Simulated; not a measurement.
A series of runs on SrTiO3 (I4/mcm).

Symmetry: I4/mcm, No. 140, tetragonal system. Conventional cell: a = 5.511 Å, b = 5.511 Å, c = 7.796 Å, α = 90.00°, β = 90.00°, γ = 90.00°. Nearest to Sr lie 12 O at 2.73 to 2.78 Å. Nearest to Ti lie 6 O at 1.95 Å. Nearest to O lie 2 Ti at 1.95 Å and 4 Sr at 2.76 Å. Nearest to O lie 2 Ti at 1.95 Å and 4 Sr at 2.73 to 2.78 Å. Farther neighbours and most contacts between anions are not listed.

```xyz
10
Lattice="-2.7555 2.7555 3.8980 2.7555 -2.7555 3.8980 2.7555 2.7555 -3.8980" Properties=species:S:1:pos:R:3 pbc="T T T"
Sr    0.0000    2.7555    1.9490
Sr    2.7555    0.0000    1.9490
Ti    0.0000    0.0000    0.0000
Ti    0.0000    0.0000    3.8980
O     0.0000    0.0000    1.9490
O     0.0000    0.0000    5.8470
O     1.3507    4.1062    0.0000
O     1.4048    1.3507    0.0000
O     1.4048   -1.3507    3.8980
O     1.3507    1.4048    3.8980
```

The cell and positions come from the Crystallography Open Database and are kept as given unless a step says otherwise.

Gaps on one mesh (4×4×4 mesh, 493 empty bands, screening to 150 eV, PAW set soft_1 files) as the start is changed. Program: an electronic-structure code.

| run | exact-exchange fraction | start gap (eV) | G0W0 gap (eV) |
| --- | --- | --- | --- |
| PBE | 0 | 1.906 | 3.459 |
| PBE with 5 % screened exact exchange | 0.05 | 2.176 | 3.526 |
| PBE with 15 % screened exact exchange | 0.15 | 2.750 | 3.655 |
| PBE with 60 % screened exact exchange | 0.6 | 5.802 | 4.216 |
| PBE with 90 % screened exact exchange | 0.9 | 8.185 | 4.618 |

Fit the last column against the exact-exchange fraction by a straight line and predict the withheld run, PBE with 10 % screened exact exchange (exact-exchange fraction = 0.1). How good is the prediction?

Least squares: the means are x = 0.34 and y = 3.895 eV; Σ(x − x̄)(y − ȳ) = 0.7889 and Σ(x − x̄)² = 0.617, so the slope is 1.279.

G0W0: 3.460 +1.2786 x eV, with an r.m.s. residual of 0.006 eV. It predicts 3.588 eV; the run gave 3.592 eV, a miss of +0.004 eV, 0 % of the range of the series. The prediction is good.

The start's gap rises by 6.95 eV per unit and the G0W0 gap by 1.28 eV, 18 % of it: G0W0 removes part of the dependence on its start, not all.

Limits: not at the basis limit; no spin-orbit coupling.

Measured cost of this study's runs, whether or not they are used above (G0W0, SrTiO3, 10 atoms, k-mesh 4×4×4, cutoff 420 eV, 493 empty bands, screening cutoff 150 eV, contour deformation), all on 1 × NVIDIA H100 80GB HBM3 (shared by up to 6 runs) with 2 threads of AMD EPYC 7R13 (Zen 3), shared host:

| level | runs | wall time |
| --- | --- | --- |
| PBE | 1 | 28 s |
| screened hybrid | 5 | 76 s to 2.1 min each |

[Paths, hosts, dates, memory and timing lines, banners, echoed tables and standing remarks are left out of the program output.]

[Logs are printed without paths, hosts, clocks, repeated set-up lines and the standing remarks that a program may print on its own settings, such as how far it seeks lower states.]

[Runs of the session that timed out or met a known fault of the program may be left out.]

[Cells called generated may have been cut or substituted from an entry of the Crystallography Open Database or the Materials Project.]

[Hosts, paths, dates, database ids (printed as entryN), source tags and the programs' standing remarks are cut or masked in the printed files.]
